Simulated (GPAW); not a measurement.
Records of electronic-structure calculations.

```json
{"subject": "CsPbBr3: optical spectrum from first principles", "lattice_ang": [[5.87, 0.0, 0.0], [0.0, 5.87, 0.0], [0.0, 0.0, 5.87]], "atoms": [["Pb", 0.5, 0.5, 0.5], ["Cs", 0.0, 0.0, 0.0], ["Br", 0.5, 0.5, 0.0], ["Br", 0.5, 0.0, 0.5], ["Br", 0.0, 0.5, 0.5]], "method": "DFT, PBE, plane-wave PAW (GPAW data sets), scalar-relativistic, RPA, optical limit (and 1 further level or step)", "program": "GPAW 26.7.0", "settings_of_one_run": "response mesh 5×5×5, line width 0.15 eV, local field cutoff 50 eV, cutoff 500 eV, RPA kernel", "cost": "2 runs, 14 min in all on 1 thread of Arm Neoverse V1, shared host (the runs of this entry)", "notes": "Excitons and phonon-assisted transitions are missing; PBE gaps are as a rule too small, which pulls the onset down and ε∞ up, while the missing spin-orbit coupling works the other way with such heavy atoms. Distinct maxima of Im ε, read by a parabola through the highest points, lie at 3.40 eV (4.5), 4.28 eV (6.0), 7.35 eV (2.7) and 10.10 eV (2.1).", "results": {"electronic_dielectric_constant_eps_infinity_mean_over_x_y_and_z_by_symmetry_where_fewer_were_run_rpa": "3.96", "main_peak_of_im_epsilon_first_axis": "4.28 eV"}}
```

[Machine, clock and banner lines and Python warnings are left out of the logs.]

[Logs are printed without paths, hosts, clocks, repeated set-up lines and the standing remarks that a program may print on its own settings, such as how far it seeks lower states.]

[Hosts, paths, dates, database ids (printed as entryN), source tags and the programs' standing remarks are cut or masked in the printed files.]
